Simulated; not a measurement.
**EuNiGe3: Hubbard U from linear response**

Aim: a Hubbard U for Eu and Ni in EuNiGe3 from linear response.

Method: functionals named at each step; plane waves, collinear spin, no spin–orbit coupling.

Most raw output is cut from this account.

**1. The starting structure**

Symmetry: I4mm, No. 107, tetragonal system. The conventional cell has a = 4.332 Å, b = 4.332 Å, c = 9.813 Å, α = 90.00°, β = 90.00°, γ = 90.00°. Nearest to Eu lie 12 Ge at 3.17 to 3.30 Å and 5 Ni at 3.38 to 3.42 Å. Ni has 5 Ge at 2.33 to 2.37 Å and 5 Eu at 3.38 to 3.42 Å nearest. Ge has 2 Ni at 2.37 Å and 6 Ge at 2.70 to 3.06 Å and 4 Eu at 3.24 to 3.30 Å nearest. Ge has 1 Ni at 2.33 Å and 4 Ge at 2.70 Å and 4 Eu at 3.17 Å nearest. Farther neighbours are not listed.

The cell comes from a database of computed structures, and need not be the one that the compound takes in experiment.

**2. The magnetic state**

The response depends on the magnetic state, so a state is chosen first, with a typed U.

One start converged, under PBE with U = 6.12 eV on Eu f.

Input file input.yaml:

```yaml
crystal:
  lattice:
    - [-2.16576158, 2.16576158, 4.90647987]
    - [2.16576158, -2.16576158, 4.90647987]
    - [2.16576158, 2.16576158, -4.90647987]
  atoms:
    - { symbol: Eu, position: [0.00163299, 0.00163299, 0.0], spin: 7.0 }
    - { symbol: Ni, position: [0.34593768, 0.34593768, 0.0], spin: 1.0 }
    - { symbol: Ge, position: [0.24737291, 0.74737291, 0.5] }
    - { symbol: Ge, position: [0.74737291, 0.24737291, 0.5] }
    - { symbol: Ge, position: [0.58318451, 0.58318451, 0.0] }
magnetization:
  spin_polarized: true
kpoints:
  mp_grid: { grid: [13, 13, 13] }
hamiltonian:
  xc: pbe
  hubbard: { sites: [{ species: Eu, l: f, u_eff: 6.12 }] }
scf:
  occupations: { method: fermi_dirac, width: 0.1 }
output:
  eigenvalues: true
```

Command:

```
dft run input.yaml --threads 2 --pin off --max-ram 5120MiB --backend cpu --events-out ev --progress --plain --runs-dir out
```

Wall time 5 min (2 threads of Arm Neoverse V2, shared host); peak memory 1.9 GiB.

Spin moment in the sphere by atom:

| atom | spin moment in the sphere (μB) |
| --- | --- |
| Eu1 | 6.88 |
| Ni2 | -0.03 |
| Ge3 | -0.01 |
| Ge4 | -0.01 |
| Ge5 | -0.01 |

**3. PBE**

A run without U, to see what the plain functional makes of this start.

input.yaml, the sections that differ from step 2:

```yaml
crystal:
  lattice:
    - [-2.16576158, 2.16576158, 4.90647987]
    - [2.16576158, -2.16576158, 4.90647987]
    - [2.16576158, 2.16576158, -4.90647987]
  atoms:
    - { symbol: Eu, position: [0.00163299, 0.00163299, 0.0], spin: 7.6 }
    - { symbol: Ni, position: [0.34593768, 0.34593768, 0.0] }
    - { symbol: Ge, position: [0.24737291, 0.74737291, 0.5] }
    - { symbol: Ge, position: [0.74737291, 0.24737291, 0.5] }
    - { symbol: Ge, position: [0.58318451, 0.58318451, 0.0] }
hamiltonian:
  xc: pbe
# magnetization, kpoints, scf, output: as in step 2
```

The job ended after 2.8 min (2 threads; peak memory 1.3 GiB).

Numbers from this step:

* magnetization: 6.715 μB
* final state: ferromagnetic
* largest moment: 6.668 μB

**4. PBE, one cell**

The cheapest recipe shifts the site in the one cell.

input.yaml, as its differences from that of step 3:

```diff
@@ -14,5 +14,9 @@
 kpoints:
-  mp_grid: { grid: [13, 13, 13] }
+  mp_grid: { grid: [9, 9, 9] }
 hamiltonian:
   xc: pbe
+  hubbard:
+    sites:
+      - { species: Eu, l: f, u_eff: linear-response }
+      - { species: Ni, l: d, u_eff: linear-response }
 scf:
```

Run time: 4.9 min. Hardware: 2 threads; peak memory 1 GiB.

Bare and screened response, and U:

```
site  electrons  χ₀ (1/eV)  χ (1/eV)  U (eV)
 Eu1      6.763    -0.6759   -0.1304    6.17
 Ni2      8.874    -0.4686  -0.09010    8.93
```

For Eu1 the on-site elements alone give 1/χ₀ − 1/χ = 6.19 eV, the inverses of the full matrices 6.08 eV, and the program reports 6.17 eV, after an interpolation towards a dense mesh that it makes on unshifted meshes and on single cells of several shells. The state, moments and gap printed next belong to the closing SCF at this U.

This step gave:

* magnetization: 6.975 μB
* final state: ferromagnetic
* largest moment: 6.883 μB

U on Eu is 6.17 eV. All images of the site are shifted together here, so the value is not converged.

**5. PBE, q-mesh 2×2×2**

A mesh of wavevectors stands for a supercell in which the shifted site is farther from its images.

input.yaml, as its differences from that of step 4:

```diff
@@ -14,3 +14,3 @@
 kpoints:
-  mp_grid: { grid: [9, 9, 9] }
+  mp_grid: { grid: [10, 10, 10] }
 hamiltonian:
@@ -21,2 +21,3 @@
       - { species: Ni, l: d, u_eff: linear-response }
+    lr: { qmesh: [2, 2, 2] }
 scf:
```

Elapsed: 13 min, on 2 threads; peak memory 3.5 GiB.

The run was stopped unfinished when the time set aside for it ran out, so what it printed is not taken as a result.

**6. PBE, one cell**

This input is changed on purpose, to see how the response run answers a poor choice.

input.yaml, as its differences from that of step 5:

```diff
@@ -14,3 +14,3 @@
 kpoints:
-  mp_grid: { grid: [10, 10, 10] }
+  mp_grid: { grid: [13, 13, 13] }
 hamiltonian:
@@ -21,5 +21,6 @@
       - { species: Ni, l: d, u_eff: linear-response }
-    lr: { qmesh: [2, 2, 2] }
+    lr: { d_alpha: 0.0001, dr2_threshold: 1.0e-06 }
 scf:
   occupations: { method: fermi_dirac, width: 0.1 }
+  max_iter: 100
 output:
```

It took 9.4 min on 2 threads; peak memory 2 GiB.

The run was stopped unfinished when the time set aside for it ran out, so what it printed is not taken as a result. The fault in the input: a tiny perturbation under a loose threshold.

**7. Comparison**

4 further runs (PBE, shifted q-mesh 2×2×2, PBE, one cell, self-consistent, PBE, q-mesh 2×2×2, ortho-atomic projectors and PBE, q-mesh 2×2×2, atomic projectors) did not converge, ran out of time or were refused, and are not shown.

```
          run    k-mesh  state of the response  U(Eu) (eV)  U(Ni) (eV)  largest moment at that U (μB)  CPU time
          PBE  13×13×13                      -           0           0                           6.67   5.6 min
PBE, one cell     9×9×9           chosen order        6.17        8.93                           6.88   9.6 min
```

**8. What came out**

```json
{
  "U(Eu)": "6.17 eV"
}
```

In words: Linear response puts U for Eu in EuNiGe3 at 6.2 eV (PBE, one cell); no second recipe is at hand, so this account does not test its convergence. On one cell a shifted site acts on its own images, and only a mesh of wavevectors or a supercell can show how far that value is converged. The magnetic states on which the responses were measured: chosen order; 1 start finished among the 2 run to choose the order.

[Logs and program files are shortened in this print: banners, set-up blocks, solver, clock and traceback lines can be left out without a mark of their own.]

[Logs are printed without paths, hosts, clocks, repeated set-up lines and the standing remarks that a program may print on its own settings, such as how far it seeks lower states.]

[Hosts, paths, dates, database ids (printed as entryN), source tags and the programs' standing remarks are cut or masked in the printed files.]

[Where a cell is said to come from a database of computed structures, the database is the Materials Project.]
